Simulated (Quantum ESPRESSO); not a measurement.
# The valence band of TlClO3 as photoemission sees it, part 5 of 19

Wanted: projected DOS of TlClO3, weighted into photoemission and X-ray emission spectra, at several levels of theory.

Quantum ESPRESSO 7.5; DFT, PBEsol, plane waves, ultrasoft GBRV pseudopotentials, scalar-relativistic (the session's first sound run).

So far. Step 2 (The base run: self-consistent run): At this level the gap is 4.20 eV on the k-mesh of the self-consistent run, which can miss the band edges.

## Step 5: The base run: bands

The bands are solved at chosen points on the fixed potential.

The input, bands.in:

```
&control
  calculation = 'bands'
  prefix = 'pes'
  outdir = './tmp'
  pseudo_dir = './pp'
  verbosity = 'high'
/
&system
  ibrav = 0
  nat = 5
  ntyp = 3
  ecutwfc = 40.0
  ecutrho = 200.0
  occupations = 'smearing'
  nbnd = 33
  smearing = 'fd'
  degauss = 0.00147
/
&electrons
  conv_thr = 3e-08
  mixing_beta = 0.5
  electron_maxstep = 120
  diago_full_acc = .true.
/
ATOMIC_SPECIES
Tl 204.3800 tl_pbesol_v1.2.uspp.F.UPF
Cl 35.4500 cl_pbesol_v1.4.uspp.F.UPF
O 15.9990 o_pbesol_v1.2.uspp.F.UPF
CELL_PARAMETERS angstrom
 3.058187764 1.765645529 2.908599315
 -3.058187764 1.765645529 2.908599315
 0.000000000 -3.531291058 2.908599315
ATOMIC_POSITIONS crystal
Tl 0.999344000 0.999344000 0.999344000
Cl 0.511158000 0.511158000 0.511158000
O 0.444228000 0.841042000 0.444228000
O 0.444228000 0.444228000 0.841042000
O 0.841042000 0.444228000 0.444228000
K_POINTS crystal
87
 0.00000000 0.00000000 0.00000000 1
 0.04166667 0.04166667 0.04166667 1
 0.08333333 0.08333333 0.08333333 1
 0.12500000 0.12500000 0.12500000 1
 0.16666667 0.16666667 0.16666667 1
 0.20833333 0.20833333 0.20833333 1
 ! [... 79 more points ...]
 0.04166667 0.00000000 0.04166667 1
 0.00000000 0.00000000 0.00000000 1
```

On the command line:

```bash
$ OMP_NUM_THREADS=1 mpirun -n 4 pw.x -nk 4 -in bands.in > bands.out
```

The log of the run:

```text
[banner, memory and clock lines left out]
Program PWSCF v.7.5 starts

          URL

     Atomic positions and unit cell read from directory:
     ./tmp/pes.save/

     Message from routine setup:
     using ibrav=0 with symmetry is DISCOURAGED, use correct ibrav instead

     G-vector sticks info

     bravais-lattice index     =            0
     lattice parameter (alat)  =       8.6454  a.u.
     unit-cell volume          =     635.9155 (a.u.)^3
     number of atoms/cell      =            5
     number of atomic types    =            3
     number of electrons       =        38.00
     number of Kohn-Sham states=           33
     kinetic-energy cutoff     =      40.0000  Ry
     charge density cutoff     =     200.0000  Ry
     Exchange-correlation= SLA  PW   PSX  PSC
                           (   1   4  10   8   0   0   0)

     celldm(1)=   8.645361  celldm(2)=   0.000000  celldm(3)=   0.000000
     celldm(4)=   0.000000  celldm(5)=   0.000000  celldm(6)=   0.000000

     crystal axes: (cart. coord. in units of alat)
               a(1) = (   0.668467   0.385940   0.635769 )
               a(2) = (  -0.668467   0.385940   0.635769 )
               a(3) = (   0.000000  -0.771879   0.635769 )

     reciprocal axes: (cart. coord. in units 2 pi/alat)
               b(1) = (  0.747980  0.431847  0.524299 )
               b(2) = ( -0.747980  0.431847  0.524299 )
               b(3) = (  0.000000 -0.863693  0.524299 )

     PseudoPot. # 1 for Tl read from file:
     ./pp/tl_pbesol_v1.2.uspp.F.UPF
     Pseudo is Ultrasoft + core correction, Zval = 13.0
     Generated by new atomic code, or converted to UPF format
     Using radial grid of  899 points,  6 beta functions with:
                l(1) =   0
                l(2) =   0
                l(3) =   1
                l(4) =   1
                l(5) =   2
                l(6) =   2
     Q(r) pseudized with  6 coefficients,  rinner =    1.100   1.100   1.100
                                                       1.100   1.100

     PseudoPot. # 2 for Cl read from file:
     ./pp/cl_pbesol_v1.4.uspp.F.UPF
     Pseudo is Ultrasoft + core correction, Zval =  7.0
     Generated by new atomic code, or converted to UPF format
     Using radial grid of  909 points,  6 beta functions with:
                l(1) =   0
                l(2) =   0
                l(3) =   1
                l(4) =   1
                l(5) =   2
                l(6) =   2
     Q(r) pseudized with  8 coefficients,  rinner =    1.300   1.300   1.300
                                                       1.300   1.300

     PseudoPot. # 3 for O  read from file:
     ./pp/o_pbesol_v1.2.uspp.F.UPF
     Pseudo is Ultrasoft + core correction, Zval =  6.0
     Generated by new atomic code, or converted to UPF format
     Using radial grid of  737 points,  5 beta functions with:
                l(1) =   0
                l(2) =   0
                l(3) =   1
                l(4) =   1
                l(5) =   2
     Q(r) pseudized with  8 coefficients,  rinner =    0.900   0.900   0.900
                                                       0.900   0.900

     atomic species   valence    mass     pseudopotential
     Tl               13.00   204.38000     Tl( 1.00)
     Cl                7.00    35.45000     Cl( 1.00)
     O                 6.00    15.99900     O ( 1.00)

      6 Sym. Ops. (no inversion) found

                                    s                        frac. trans.

      isym =  1     identity

 cryst.   s( 1) = (     1          0          0      )
                  (     0          1          0      )
                  (     0          0          1      )

 cart.    s( 1) = (  1.0000000  0.0000000  0.0000000 )
                  (  0.0000000  1.0000000 -0.0000000 )
                  (  0.0000000 -0.0000000  1.0000000 )

      isym =  2     120 deg rotation - cryst. axis [0,0,1]

 cryst.   s( 2) = (     0          1          0      )
                  (     0          0          1      )
                  (     1          0          0      )

 cart.    s( 2) = ( -0.5000000 -0.8660254  0.0000000 )
                  (  0.8660254 -0.5000000  0.0000000 )
                  (  0.0000000  0.0000000  1.0000000 )

      isym =  3     120 deg rotation - cryst. axis [0,0,-1]

 cryst.   s( 3) = (     0          0          1      )
                  (     1          0          0      )
                  (     0          1          0      )

 cart.    s( 3) = ( -0.5000000  0.8660254 -0.0000000 )
                  ( -0.8660254 -0.5000000  0.0000000 )
                  ( -0.0000000 -0.0000000  1.0000000 )

      isym =  4     inv. 180 deg rotation - cart. axis [1,0,0]

 cryst.   s( 4) = (     0          1          0      )
                  (     1          0          0      )
                  (     0          0          1      )

 cart.    s( 4) = ( -1.0000000  0.0000000  0.0000000 )
                  ( -0.0000000  1.0000000 -0.0000000 )
                  ( -0.0000000 -0.0000000  1.0000000 )

      isym =  5     inv. 180 deg rotation - cryst. axis [0,1,0]

 cryst.   s( 5) = (     1          0          0      )
                  (     0          0          1      )
                  (     0          1          0      )

 cart.    s( 5) = (  0.5000000  0.8660254 -0.0000000 )
                  (  0.8660254 -0.5000000  0.0000000 )
                  (  0.0000000 -0.0000000  1.0000000 )

      isym =  6     inv. 180 deg rotation - cryst. axis [1,1,0]

 cryst.   s( 6) = (     0          0          1      )
                  (     0          1          0      )
                  (     1          0          0      )

 cart.    s( 6) = (  0.5000000 -0.8660254  0.0000000 )
                  ( -0.8660254 -0.5000000  0.0000000 )
                  ( -0.0000000  0.0000000  1.0000000 )

   Cartesian axes

     site n.     atom                  positions (alat units)
         1        Tl     tau(   1) = (   0.0000000  -0.0000000   1.9060570  )
         2        Cl     tau(   2) = (   0.0000000   0.0000000   0.9749359  )
         3        O      tau(   3) = (  -0.2652570   0.1531462   1.0995619  )
         4        O      tau(   4) = (   0.0000000  -0.3062924   1.0995619  )
         5        O      tau(   5) = (   0.2652570   0.1531462   1.0995619  )

   Crystallographic axes

     site n.     atom                  positions (cryst. coord.)
         1        Tl     tau(   1) = (  0.9993440  0.9993440  0.9993440  )
         2        Cl     tau(   2) = (  0.5111580  0.5111580  0.5111580  )
         3        O      tau(   3) = (  0.4442280  0.8410420  0.4442280  )
         4        O      tau(   4) = (  0.4442280  0.4442280  0.8410420  )
         5        O      tau(   5) = (  0.8410420  0.4442280  0.4442280  )

[...]
Computing kpt #:    11  of    22 on this pool

     Computing kpt #:    12  of    22 on this pool

     Computing kpt #:    13  of    22 on this pool

     Computing kpt #:    14  of    22 on this pool
     c_bands:  1 eigenvalues not converged

     Computing kpt #:    15  of    22 on this pool

     Computing kpt #:    16  of    22 on this pool

     Computing kpt #:    17  of    22 on this pool

     Computing kpt #:    18  of    22 on this pool

     Computing kpt #:    19  of    22 on this pool

     Computing kpt #:    20  of    22 on this pool

     Computing kpt #:    21  of    22 on this pool

     Computing kpt #:    22  of    22 on this pool

     ethr =  7.89E-11,  avg # of iterations = 58.1

     End of band structure calculation

          k = 0.0000 0.0000 0.0000 (  2741 PWs)   bands (ev):

   -20.8877 -15.7293 -15.7293  -7.5544  -5.9069  -5.9069  -5.8510  -5.8384
    -5.8384  -3.9773  -3.5956  -3.5956   0.2107   0.6103   0.6103   1.4784
     1.4784   2.5386   2.5697   8.6439   9.2861   9.2861  10.3446  10.3446
    11.0689  13.2507  13.2507  13.7714  16.2495  16.2495  16.9137  17.7157
    18.9028

          k = 0.0000 0.0000 0.0655 (  2717 PWs)   bands (ev):

   -20.8866 -15.7305 -15.7305  -7.5633  -5.9053  -5.9053  -5.8509  -5.8384
    -5.8384  -3.9692  -3.5895  -3.5895   0.2158   0.6010   0.6010   1.4851
     1.4851   2.5512   2.5732   8.6107   9.2454   9.2454  10.3153  10.3153
    11.0240  13.3355  13.3355  13.8646  16.2841  16.2841  16.6789  17.7286
    18.8480

          k =-0.0000-0.0000 0.1311 (  2735 PWs)   bands (ev):

   -20.8833 -15.7341 -15.7341  -7.5890  -5.9015  -5.9015  -5.8520  -5.8390
    -5.8390  -3.9462  -3.5717  -3.5717   0.2310   0.5737   0.5737   1.5047
     1.5047   2.5832   2.5883   8.5134   9.1304   9.1304  10.2388  10.2388
    10.9064  13.5708  13.5708  14.1234  16.1462  16.3847  16.3847  17.8443
    18.7053

          k = 0.0000 0.0000 0.1966 (  2720 PWs)   bands (ev):

   -20.8781 -15.7398 -15.7398  -7.6291  -5.8952  -5.8952  -5.8527  -5.8396
    -5.8396  -3.9109  -3.5430  -3.5430   0.2555   0.5299   0.5299   1.5363
     1.5363   2.5993   2.6479   8.3601   8.9599   8.9599  10.1372  10.1372
    10.7505  13.9143  13.9143  14.5027  15.5645  16.5389  16.5389  18.0721
    18.5231

          k = 0.0000 0.0000 0.2621 (  2726 PWs)   bands (ev):

[...]
18.3594

          k = 0.0000 0.0000 0.3277 (  2729 PWs)   bands (ev):

[...]
18.2863

          k = 0.0000 0.0000 0.3932 (  2732 PWs)   bands (ev):

[...]
18.3713

          k = 0.0000 0.0000 0.4588 (  2723 PWs)   bands (ev):

[...]
18.6090

          k = 0.0000-0.0000 0.5243 (  2705 PWs)   bands (ev):

[...]
18.9371

          k = 0.0000 0.0000 0.5898 (  2711 PWs)   bands (ev):

[...]
19.3111

          k = 0.0000-0.0000 0.6554 (  2714 PWs)   bands (ev):

[...]
19.7147

          k =-0.0000 0.0000 0.7209 (  2690 PWs)   bands (ev):

[...]
20.1154

          k = 0.0000 0.0000 0.7864 (  2694 PWs)   bands (ev):

[...]
20.3306

          k = 0.0109 0.0000 0.7864 (  2694 PWs)   bands (ev):

[...]
20.3259

          k = 0.0219 0.0000 0.7864 (  2698 PWs)   bands (ev):

[...]
20.3115

          k = 0.0328 0.0000 0.7864 (  2702 PWs)   bands (ev):

[...]
20.2876

          k = 0.0437 0.0000 0.7864 (  2706 PWs)   bands (ev):

[...]
k = 0.0546 0.0000 0.7864 (  2702 PWs)   bands (ev):

[...]
k = 0.0656 0.0000 0.7864 (  2704 PWs)   bands (ev):

[...]
k = 0.0765 0.0000 0.7864 (  2696 PWs)   bands (ev):

[...]
k = 0.1202-0.0000 0.7864 (  2696 PWs)   bands (ev):

[...]
k = 0.6824-0.3183 0.2621 (  2692 PWs)   bands (ev):

[...]
k = 0.6567-0.2738 0.2621 (  2708 PWs)   bands (ev):

[...]
k = 0.6310-0.2292 0.2621 (  2712 PWs)   bands (ev):

[...]
k = 0.6053-0.1847 0.2621 (  2700 PWs)   bands (ev):

[...]
k = 0.5796-0.1402 0.2621 (  2708 PWs)   bands (ev):

[...]
k = 0.5539-0.0957 0.2621 (  2708 PWs)   bands (ev):

[...]
k = 0.5282-0.0512 0.2621 (  2710 PWs)   bands (ev):

[...]
k = 0.5025-0.0067 0.2621 (  2706 PWs)   bands (ev):

[...]
k = 0.1558 0.0900 0.1092 (  2735 PWs)   bands (ev):

[...]
k = 0.1247 0.0720 0.0874 (  2732 PWs)   bands (ev):

[...]
k = 0.0935 0.0540 0.0655 (  2728 PWs)   bands (ev):

[...]
k = 0.0623 0.0360 0.0437 (  2722 PWs)   bands (ev):

[...]
k = 0.0312 0.0180 0.0218 (  2730 PWs)   bands (ev):

[...]
k = 0.0000 0.0000 0.0000 (  2741 PWs)   bands (ev):

[...]
k = 0.0569-0.0000-0.0000 (  2729 PWs)   bands (ev):

[...]
k = 0.1137-0.0000-0.0000 (  2723 PWs)   bands (ev):

[...]
k = 0.1706-0.0000-0.0000 (  2725 PWs)   bands (ev):

[...]
k = 0.2275 0.0000-0.0000 (  2719 PWs)   bands (ev):

[...]
k = 0.2843-0.0000 0.0000 (  2712 PWs)   bands (ev):

[...]
k = 0.3412-0.0000-0.0000 (  2714 PWs)   bands (ev):

[...]
k = 0.3981-0.0000-0.0000 (  2712 PWs)   bands (ev):

[...]
k = 0.4549 0.0000 0.0000 (  2710 PWs)   bands (ev):

[...]
k = 0.5118 0.0000-0.0000 (  2708 PWs)   bands (ev):

[...]
k = 0.5687-0.0000-0.0000 (  2714 PWs)   bands (ev):

[...]
k = 0.6255-0.0000-0.0000 (  2722 PWs)   bands (ev):

[...]
k = 0.6824-0.0000-0.0000 (  2726 PWs)   bands (ev):

[...]
k = 0.4068-0.1591 0.5243 (  2726 PWs)   bands (ev):

[...]
k = 0.4040-0.1639 0.5243 (  2728 PWs)   bands (ev):

[...]
k = 0.4013-0.1686 0.5243 (  2728 PWs)   bands (ev):

[...]
k = 0.3986-0.1733 0.5243 (  2726 PWs)   bands (ev):

[...]
k = 0.2493-0.1439 0.3495 (  2721 PWs)   bands (ev):

[...]
k = 0.2182-0.1260 0.3058 (  2718 PWs)   bands (ev):

[...]
18.9230

          k = 0.1870-0.1080 0.2621 (  2712 PWs)   bands (ev):

[...]
18.9595

          k = 0.1558-0.0900 0.2185 (  2713 PWs)   bands (ev):

[...]
18.7183

          k = 0.1247-0.0720 0.1748 (  2721 PWs)   bands (ev):

[...]
18.5020

          k = 0.0935-0.0540 0.1311 (  2721 PWs)   bands (ev):

[...]
18.5555

          k = 0.0623-0.0360 0.0874 (  2722 PWs)   bands (ev):

[...]
18.7307

          k = 0.0312-0.0180 0.0437 (  2729 PWs)   bands (ev):

   -20.8869 -15.7306 -15.7299  -7.5585  -5.9060  -5.9053  -5.8510  -5.8386
    -5.8385  -3.9772  -3.5888  -3.5876   0.1638   0.6044   0.6387   1.4826
     1.4989   2.5453   2.5702   8.6316   9.2601   9.2642  10.2956  10.3354
    11.0444  13.2832  13.3413  13.8416  16.2102  16.2491  16.8024  17.7550
    18.8591

          k = 0.0000 0.0000 0.0000 (  2741 PWs)   bands (ev):

   -20.8877 -15.7293 -15.7293  -7.5544  -5.9069  -5.9069  -5.8510  -5.8384
    -5.8384  -3.9773  -3.5956  -3.5956   0.2107   0.6103   0.6103   1.4784
     1.4784   2.5386   2.5697   8.6439   9.2861   9.2861  10.3446  10.3446
    11.0689  13.2507  13.2507  13.7714  16.2495  16.2495  16.9137  17.7157
    18.9028

     XML data file, pseudopotentials, collected wavefunctions

                                        0.00s GPU  (    1438 calls)
```

Wall time 38 s (4 MPI ranks of Arm Neoverse V2, shared host).

Numbers from this step:

| Quantity | Value |
| --- | --- |
| gap on the path | 4.196 eV |
| least direct gap on the path | 4.306 eV |
| valence top on path | 0.0081 eV |

Electronic bands along the path, in eV, zero at the valence-band maximum; v1 is the highest filled band, c1 the lowest empty one:

```
     point     v4     v3     v2     v1    c1    c2    c3
         Γ  -1.55  -1.55  -0.49  -0.46  5.61  6.25  6.25
   halfway  -1.35  -1.35  -0.36  -0.14  4.72  5.30  5.30
         T  -1.14  -1.14  -0.26   0.00  4.31  4.63  4.63
   halfway  -1.15  -1.15  -0.27   0.00  4.35  4.66  4.66
        H2  -1.18  -1.16  -0.30  -0.02  4.47  4.74  4.76
jump to H0  -1.18  -1.16  -0.30  -0.02  4.47  4.74  4.76
   halfway  -1.53  -0.70  -0.49  -0.24  4.98  5.44  5.93
         L  -1.43  -0.59  -0.51  -0.22  4.20  5.89  6.48
   halfway  -1.49  -1.03  -0.48  -0.40  5.04  6.11  6.36
         Γ  -1.55  -1.55  -0.49  -0.46  5.61  6.25  6.25
   halfway  -1.55  -0.71  -0.51  -0.37  5.33  5.51  6.44
        S0  -1.40  -0.94  -0.45  -0.19  4.96  5.29  5.74
jump to S2  -1.40  -0.94  -0.45  -0.19  4.96  5.29  5.74
   halfway  -1.36  -0.99  -0.45  -0.19  4.95  5.30  5.73
         F  -1.35  -1.01  -0.45  -0.18  4.95  5.30  5.73
   halfway  -1.44  -1.16  -0.46  -0.28  5.05  5.69  6.12
         Γ  -1.55  -1.55  -0.49  -0.46  5.61  6.25  6.25
```

At this level the gap is 4.20 eV on the path.

The path shows an indirect gap of 4.20 eV (valence top between Γ and T, conduction bottom at L). The least direct gap is 4.31 eV.

(Continued in part 6 of 19.)

[Logs are printed without paths, hosts, clocks, repeated set-up lines and the standing remarks that a program may print on its own settings, such as how far it seeks lower states.]

[Hosts, paths, dates, database ids (printed as entryN), source tags and the programs' standing remarks are cut or masked in the printed files.]

[Maps of the electrostatic potential energy from the unnamed code leave out the sawtooth potential of an applied field or a dipole correction, so their vacuum need not be flat; work functions include it.]

[Peak lists hold at most the 14 tallest peaks of each spectrum; further lines can be left out.]
